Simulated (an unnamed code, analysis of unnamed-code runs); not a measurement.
# Vibrations at F_i in Ba2ZnF6 (I4/mmm)

Aim: the vibrational modes that F_i brings to Ba2ZnF6 (I4/mmm) at charge −1. Model: a cell of 54 host atoms with 1 F put in, relaxed beforehand.

Program: the unnamed code. Level of theory: plane-wave PAW DFT, PBEsol; finite-displacement force constants among the atoms nearest to a defect, the others at rest; PAW set soft_1. Results are calculated unless marked as measured.

**1. Set-up**

The cell holds 55 atoms: 12 Ba, 6 Zn and 37 F. Cell: a = 8.216 Å, b = 12.323 Å, c = 8.441 Å, α = 104.1°, β = 104.1°, γ = 90.0°. It derives from Ba2ZnF6 (space group I4/mmm). Nearest the centre at fractional (0.931, 0.800, 0.750): F55 at 0.79 Å, F53 at 2.04 Å, Ba46 at 2.10 Å, Ba37 at 2.32 Å, F23 at 2.46 Å, F50 at 2.48 Å, Zn48 at 2.53 Å, Zn21 at 2.74 Å. The cell carries charge −1.

The cell's shortest repeat is 8.2 Å. The defect is built on the structure that the defect-free cell relaxes to from random displacements, which lies below the symmetric one at these k-points.

**2. Vibrational modes, charge −1**

Displacing only the atoms next to the defect is far cheaper than the whole cell and serves for modes that stay there; each atom costs up to six self-consistent solves.

The 10 atoms nearest to the defect's starting centre are displaced in turn, the others stay at rest.

phon.qm1/input.yaml

```yaml
crystal:
  lattice:
    - [0.0, -8.21559587, 0.0]
    - [12.32339381, 0.0, 0.0]
    - [-2.05389897, 2.05389897, 7.92570126]
  atoms:
    - { symbol: Ba, position: [0.42780410603, 0.28848303669, 0.69837978105] }
    - { symbol: Ba, position: [0.08571957449, 0.05721548123, 0.29794560768] }
    - { symbol: Zn, position: [0.25253495546, 0.16508998595, -0.00631247786] }
    - { symbol: F, position: [0.31591495128, 0.20918170604, 0.23764403337] }
    - { symbol: F, position: [0.18598680172, 0.13054036904, 0.75080696913] }
    - { symbol: F, position: [0.20325184667, 0.00204569179, -0.00943829906] }
    - { symbol: F, position: [0.12918834759, 0.25484092848, 0.5002954573] }
    - { symbol: F, position: [0.38007162695, 0.0911918599, 0.50358954266] }
    - { symbol: F, position: [0.00540311396, 0.20484250598, 0.0012358596] }
    - { symbol: Ba, position: [0.42602458708, 0.6239696061, 0.70032441333] }
    - { symbol: Ba, position: [0.07798395493, 0.38241283503, 0.29846952471] }
    - { symbol: Zn, position: [0.24608586147, 0.49826566344, -0.00298182471] }
    - { symbol: F, position: [0.29990383071, 0.53276616977, 0.2388009883] }
    - { symbol: F, position: [0.18591581323, 0.45505539948, 0.75551312351] }
    - { symbol: F, position: [0.3070572101, 0.33057785911, -0.00366246439] }
    - { symbol: F, position: [0.12717798499, 0.57913628996, 0.50671988315] }
    - { symbol: F, position: [0.37619607535, 0.41757599107, 0.4990737496] }
    - { symbol: F, position: [-0.00440443742, 0.45434180123, -0.00670035223] }
    - { symbol: Ba, position: [0.42278406476, 0.94975227366, 0.68821296407] }
    - { symbol: Ba, position: [0.07591477855, 0.70883657212, 0.30660086565] }
    - { symbol: Zn, position: [0.22643068371, 0.82499021859, -0.00622886742] }
    - { symbol: F, position: [0.35106925802, 0.89131579094, 0.23145231566] }
    - { symbol: F, position: [0.23078591381, 0.80534086171, 0.75351317878] }
    - { symbol: F, position: [0.1714966595, 0.65698896836, -0.0031448872] }
    - { symbol: F, position: [0.12610577755, 0.91798744892, 0.48826871826] }
    - { symbol: F, position: [0.37501305572, 0.74904775603, 0.48247486134] }
    - { symbol: F, position: [0.03650414666, 0.85420604461, 0.14175501672] }
    - { symbol: Ba, position: [0.92578995441, 0.28211942082, 0.69348524225] }
    - { symbol: Ba, position: [0.577219453, 0.0555231296, 0.30140394495] }
    - { symbol: Zn, position: [0.75264830611, 0.1662358293, -0.00593531846] }
    - { symbol: F, position: [0.81003315087, 0.20932500623, 0.23572960111] }
    - { symbol: F, position: [0.69930102498, 0.13502034479, 0.75246863294] }
    - { symbol: F, position: [0.80879909686, 0.00426723736, -0.00922148178] }
    - { symbol: F, position: [0.62625909207, 0.25514347128, 0.4973688721] }
    - { symbol: F, position: [0.87822657425, 0.08726426982, 0.48790856875] }
    - { symbol: F, position: [0.50132642561, 0.12511825399, -0.01085660069] }
    - { symbol: Ba, position: [0.91667247359, 0.60543575851, 0.68618339707] }
    - { symbol: Ba, position: [0.57209531454, 0.38674036555, 0.29673869528] }
    - { symbol: Zn, position: [0.74958393096, 0.4979989949, -0.00128162605] }
    - { symbol: F, position: [0.818660986, 0.53462094897, 0.24162623975] }
    - { symbol: F, position: [0.69054704652, 0.45909681453, 0.75523552045] }
    - { symbol: F, position: [0.69173522528, 0.33210796417, -0.0034041602] }
    - { symbol: F, position: [0.621738249, 0.58398565713, 0.49212726349] }
    - { symbol: F, position: [0.8724682395, 0.40969741155, 0.48832425902] }
    - { symbol: F, position: [0.49904480731, 0.52444986806, 0.0026758697] }
    - { symbol: Ba, position: [0.93145324678, 0.95421806552, 0.6870863107] }
    - { symbol: Ba, position: [0.5736262862, 0.724567025, 0.28926920158] }
    - { symbol: Zn, position: [0.79490699317, 0.83231410233, -0.00475345022] }
    - { symbol: F, position: [0.74481480617, 0.88037830286, 0.21295348928] }
    - { symbol: F, position: [0.63664293855, 0.80299182694, 0.77684899905] }
    - { symbol: F, position: [0.79676216829, 0.66227139759, 0.00043371575] }
    - { symbol: F, position: [0.6307452546, 0.92166693407, 0.50533695889] }
    - { symbol: F, position: [0.87130880372, 0.75028959785, 0.49280414351] }
    - { symbol: F, position: [0.45890939568, 0.75989112093, -0.00574020121] }
    - { symbol: F, position: [0.96372937314, 0.80543637976, 0.84726283951] }
  host:
    repeats: [1, 1, 1]
    atoms:
      - { symbol: Ba, position: [0.42395473, 0.28272228, 0.69474323] }
      - { symbol: Ba, position: [0.07714702, 0.05167193, 0.30799799] }
      # ... 52 more atoms of the perfect host
total_charge: -1
basis:
  ecutwfc: 420
  xc_grid: 2
hamiltonian:
  xc: pbesol
  pseudopotentials: { kind: paw, paw: { folder: soft_1 }, xc_functional: pbe }
kpoints:
  mp_grid: { grid: [1, 1, 1] }
scf:
  occupations: { method: fermi_dirac, width: 0.01 }
  max_iter: 60
output: {}
checkpoint:
  read: "../qm1.relax_smeared.run"
  write: "../phon.qm1.run"
  compress: false
  write_wavefunctions: false
  write_every: 100000
phonons:
  supercell: [1, 1, 1]
  displaced_sites: [20, 22, 26, 32, 36, 45, 47, 49, 52, 54]
```

Run with:

```sh
$ dft run input.yaml --threads 4 --pin off --max-ram 11304MiB --backend cpu --events-out ev --progress --plain --runs-dir out
```

Numbers of over 12 decimals in the logs are rounded to 6 here.

Output:

```text
[... repeated set-up lines and file paths are left out, and long positions are rounded to six places ...]
Engine: dft, aarch64-unknown-linux-gnu
Pseudopotentials: kind: paw
Pseudopotential: Ba, paw, valence charge 10, recommended cutoff 420 eV (normal), soft_1/Ba.paw
Pseudopotential: Zn, paw, valence charge 12, recommended cutoff 420 eV (normal), soft_1/Zn.paw
Pseudopotential: F, paw, valence charge 7, recommended cutoff 420 eV (normal), soft_1/F.paw
Functional definition: PBEsol
  exchange = pbesol_x
  correlation = pbesol_c
Crystal: 55 atoms, lattice volume = 802.430 Å³
Basis set: ecut = 420 eV, 15695 PW (Γ), exchange–correlation on 120×180×120 points (8 copies of the dense FFT grid, shifted against one another)
Bands: 281, of which v1, the nominal top of the filled ones, is band 226 counted from 1 (225 counted from 0)
Symmetry: 1 space group operations
k-points: 1
Non-local potential: Ba, projectors of the file, l = 0: 3, l = 1: 2, l = 2: 2, l = 3: 2
Non-local potential: Zn, projectors of the file, l = 0: 2, l = 1: 2, l = 2: 3, l = 3: 1
Non-local potential: F, projectors of the file, l = 0: 2, l = 1: 2, l = 2: 1
PAW form: soft (Blöchl's): semilocal exchange-correlation on the pseudo side does not see the compensation charge
PAW frozen core: Ba, regenerated for the run's functional, and the local potential with it (the file was generated under x = pbe(κ = 0.804, μ = 0.219515), c = pbe(β = 0.066725))
PAW frozen core: Zn, regenerated for the run's functional, and the local potential with it (the file was generated under x = pbe(κ = 0.804, μ = 0.219515), c = pbe(β = 0.066725))
PAW frozen core: F, regenerated for the run's functional, and the local potential with it (the file was generated under x = pbe(κ = 0.804, μ = 0.219515), c = pbe(β = 0.066725))
PAW one-centre angular grid: Ba, 194 points (default); XC on 64 Gauss nodes
PAW one-centre angular grid: Zn, 590 points (default); XC on 64 Gauss nodes
PAW one-centre angular grid: F, 110 points (default); XC on 64 Gauss nodes
Initial density: read from a saved state, or passed on in memory by an earlier SCF of this step, an earlier step, the calling program or the single point that the run made first
Initial wavefunctions: those read from a saved state, or passed on in memory by an earlier step or the calling program
Functional: x = pbesol(κ = 0.804, μ = 0.123457), c = pbesol(β = 0.046)
iter 1 solved again at ethr=4.74e-12 eV; its pass at ethr=3.10e-3 eV (dr2=2.14e-8 eV) is discarded
SCF iter   1: F=—  HF=-119727.185083 eV  |F-HF|=—  |Δ(HF+E_count)|=         —  Δρ=2.00e-6  dr2=2.13e-8  ethr=4.74e-12  ⟨swp⟩=1.0  Hψ=783  notcnv=0
preconditioner: auto → Resta (q_TF=auto, 2.479 Å⁻¹)  ε∞=4.0  [insulator: Δε(μ)=5.120 eV  Ē_g=16.024 eV  σ=0.010 eV  W_gap=1.00  n_scr=202 (ndim 8)  ℏωp=27.9 eV  f_vac=0.015  D(μ)=0.00/eV (n_scr^D=0)  ε∞_Penn≈4.0]
SCF iter   2: F=—  HF=-119727.185083 eV  |F-HF|=—  |Δ(HF+E_count)|=  4.80e-10  Δρ=8.48e-7  dr2=6.23e-9  ethr=4.71e-12  ⟨swp⟩=2.0  Hψ=419  notcnv=0
SCF iter   3: F=—  HF=-119727.185083 eV  |F-HF|=—  |Δ(HF+E_count)|=   1.70e-9  Δρ=4.97e-7  dr2=2.99e-9  ethr=1.38e-12  ⟨swp⟩=2.0  Hψ=415  notcnv=0
SCF iter   4: F=—  HF=-119727.185083 eV  |F-HF|=—  |Δ(HF+E_count)|=   2.20e-9  Δρ=3.34e-7  dr2=6.44e-10  ethr=1.00e-12  ⟨swp⟩=2.0  Hψ=444  notcnv=0
SCF iter   5: F=-119727.185083 eV  HF=-119727.185083 eV  |F-HF|=1.46e-11  |Δ(HF+E_count)|=  1.46e-10  Δρ=7.95e-8  dr2=3.80e-11  ethr=1.00e-12  ⟨swp⟩=3.0  Hψ=967  notcnv=0
SCF 1 converged in 5 iterations: F = -119727.185083 eV  dr2 = 3.80e-11
[...]
SCF 2 converged in 8 iterations: F = -119727.185061 eV  dr2 = 2.25e-12
[...]
SCF 3 converged in 6 iterations: F = -119727.185065 eV  dr2 = 1.72e-12
[...]
SCF 4 converged in 9 iterations: F = -119727.185063 eV  dr2 = 7.47e-13
[...]
eigensolver tolerance schedule calibrated: the retry pair's looser diagonalisation under-reported the residual by θ = 0.78 (0.13/decade); [...]
[...]
eigensolver tolerance schedule calibrated: the retry pair's looser diagonalisation under-reported the residual by θ = 0.78 (0.13/decade); [...]
[...]
eigensolver tolerance schedule calibrated: the retry pair's looser diagonalisation under-reported the residual by θ = 0.75 (0.12/decade); [...]
[...]
SCF 57 converged in 6 iterations: F = -119727.185062 eV  dr2 = 1.84e-12
[...]
SCF 58 converged in 9 iterations: F = -119727.185064 eV  dr2 = 7.44e-13
[...]
SCF 59 converged in 6 iterations: F = -119727.185062 eV  dr2 = 1.90e-12
[...]
SCF 60 converged in 9 iterations: F = -119727.185053 eV  dr2 = 1.00e-12
[...]
SCF 61 converged in 6 iterations: F = -119727.185057 eV  dr2 = 1.88e-12
SCF converged after 5 iterations
Free energy (F): -119727.185083 eV
Harris-Foulkes:  -119727.185083 eV  (|F-HF|=1.46e-11)
Internal energy: -119727.185083 eV  (E = F + TS)
E sigma→0 (E₀):  -119727.185083 eV
Fermi energy:    8.061957 eV
--- Per-component energies (eV) ---
  E_band       = -849.607589
  E_kinetic    = 10131.368653
  E_local      = -37910.783968  (includes V_loc(G=0)·N_el)
  E_nonlocal   = 9355.631452
  E_hartree    = 14417.712648
  E_xc         = -5656.673094
  E_vxc        = -5501.356184  (∫ρ·V_xc dr)
  E_paw        = -79838.239925  (= ΣΔE_a)
  E_vpaw       = -5759.916390  (= ΣTr[D̂ρ^β])
  E_aug_tail   = 0.024231  (compensation charges beyond the density's cutoff)
  E_ewald      = -30234.396844
  E_core_change = 8.171764  (= ΣΔE_core)
  E_smearing   = -0.000000  (= −TS)
  E_closure    = 0.000000  (closes the sum)
  E_deformation_potential = -16.413291  (in the stress; not in F)
  Σ components = -119727.185083   (vs F -119727.185083, Δ=0.00e0)
--- Forces (eV/Å), atoms counted from 1 ---
  atom   1  Ba     0.00023854    -0.00007715     0.00021870
  atom   2  Ba    -0.00056383    -0.00141285    -0.00054518
  [... 18 atoms left out ...]
  atom  21  Zn    -0.00108454    -0.00227186     0.00030352
  [... 1 atom left out ...]
  atom  23  F      0.00036009    -0.00009117    -0.00030005
  [... 3 atoms left out ...]
  atom  27  F     -0.00074254     0.00017860     0.00053997
  [... 5 atoms left out ...]
  atom  33  F      0.00031876    -0.00003223     0.00060918
  [... 3 atoms left out ...]
  atom  37  Ba     0.00070746     0.00041472    -0.00004395
  [... 8 atoms left out ...]
  atom  46  Ba    -0.00041564     0.00050430    -0.00012372
  [... 1 atom left out ...]
  atom  48  Zn    -0.00020996     0.00248880     0.00068741
  [... 1 atom left out ...]
  atom  50  F      0.00041822     0.00057531     0.00034185
  [... 2 atoms left out ...]
  atom  53  F      0.00014421     0.00036422    -0.00018319
  [... 1 atom left out ...]
  atom  55  F      0.00004292     0.00058050    -0.00062762
  max |Σ_I F_I| component: 1.16e-6 eV/Å
--- Band table (eV) ---
  k-point 0: bands = ["-18.4890", "-18.2997", "-18.2620", "-18.2410", [... 273 left out ...] "15.5262", "15.5624", "15.6428", "15.6685"]
--- Phonons: 60 displaced members + reference (amplitude 0.0025 Å, Σ member SCF iterations 446) ---
  symmetry images taken by strict's conditions (phonons.symmetry_images: auto; settled by no image being taken that strict refuses)
  force constants formed among 10 of 55 sites (Zn 20, F 22, F 26, F 32, Ba 36, Ba 45, Zn 47, F 49, F 52, F 54); the other 45 at rest. The modes move the named sites alone.
  the frequencies, the zero-point energy and the sums are of the block with the acoustic sum rule laid on its rows. Row sums over every site: 3.0e-4 eV/Å² at the most
  transpose residual: 1.1e-4 eV/Å²
  largest component of a force at the reference: 2.5e-3 eV/Å on a named site, 1.4e-3 eV/Å on a site at rest
  frequencies among the named sites at Γ of the cell (cm⁻¹): 82.16 99.24 103.67 106.11 108.71 110.97 122.04 133.09 155.14 155.92 164.60 169.72 181.02 188.25 202.44 205.88 219.64 220.79 230.38 245.57 255.30 271.96 294.08 314.33 323.24 334.80 360.32 391.00 [...]
  unstable modes among the named sites: 0
  frequencies as built, with no sum rule (cm⁻¹): 82.16 99.24 103.68 106.11 108.71 110.97 122.04 133.10 155.14 155.92 164.61 169.72 181.02 188.25 202.44 205.87 219.64 220.79 230.38 245.57 255.30 271.96 294.08 314.32 323.24 334.80 360.32 391.00 437.28 465.13
  zero-point energy: 0.412420 eV/cell   skipped modes (ω ≤ 0): 0
  not written: the harmonic force-constant file, the file of eigenvectors (these modes' are written with the force constants), the density of states and the dispersion, which are of every site
```

It took 6 min on 4 threads of Arm Neoverse V1, shared host; peak memory 1.2 GiB.

Frequencies (cm⁻¹): 82, 99, 104, 106, 109, 111, 122, 133, 155, 156, 165, 170, 181, 188, 202, 206, 220, 221, 230, 246, 255, 272, 294, 314, 323, 335, 360, 391, 437, 465.

The highest modes, neighbours within 0.3 cm⁻¹ together, with the atoms that hold the largest share of the mass-weighted motion:

| mode (cm⁻¹) | modes | mostly on | share |
| --- | --- | --- | --- |
| 465 | 1 | 4 F atoms | 0.96 |
| 437 | 1 | 3 F atoms | 0.83 |
| 391 | 1 | 3 F atoms | 0.87 |
| 360 | 1 | 4 F atoms | 0.92 |
| 335 | 1 | 3 F atoms | 0.86 |
| 323 | 1 | 4 F atoms | 0.79 |
| 314 | 1 | 6 F atoms | 0.93 |
| 294 | 1 | 3 F atoms | 0.95 |
| 272 | 1 | 4 F atoms | 0.89 |
| 255 | 1 | 4 F atoms | 0.85 |
| 246 | 1 | F53 | 0.66 |
| 230 | 1 | 5 F atoms | 0.92 |

Displacements in the mode at 465 cm⁻¹, the longest set to 1:

| atom | x | y | z |
| --- | --- | --- | --- |
| F55 | -0.02 | -0.45 | -0.90 |
| F27 | -0.01 | -0.28 | 0.83 |
| F50 | 0.01 | 0.31 | -0.45 |
| F33 | 0.34 | 0.04 | 0.01 |
| F23 | -0.01 | 0.13 | 0.02 |
| Zn48 | -0.01 | 0.06 | 0.11 |
| F53 | 0.00 | -0.01 | 0.07 |
| Ba37 | 0.02 | 0.00 | 0.01 |

**3. What came out**

```yaml
atoms_displaced: 10
highest_modes: 465, 437, 391, 360 cm⁻¹
highest_mode_lies_on: 4 F atoms, share 0.96
```

**Reading.** The highest mode among the displaced atoms lies at 465 cm⁻¹, with a share of 0.96 on 4 F atoms. In the relaxed cell the nearest neighbours of F55 are Zn48 at 2.06 Å, Zn21 at 2.19 Å and F27 at 2.33 Å. The host's own highest mode isn't part of this session. A mode that lies inside the host's spectrum is discrete here only because the far atoms are held, so locality is settled only for modes far above it, such as stretches of hydrogen. Limits: harmonic modes at zero temperature, the far atoms held, one cell of 55 atoms sampled at the zone centre, and PBEsol's own bond lengths, which move frequencies by a few per cent.

[Logs are printed without paths, hosts, clocks, repeated set-up lines and the standing remarks that a program may print on its own settings, such as how far it seeks lower states.]

[Hosts, paths, dates, database ids (printed as entryN), source tags and the programs' standing remarks are cut or masked in the printed files.]

[For some hosts the program warned that the k-mesh of the response run may be too coarse for force constants and the static dielectric constant; such warnings are not shown here.]
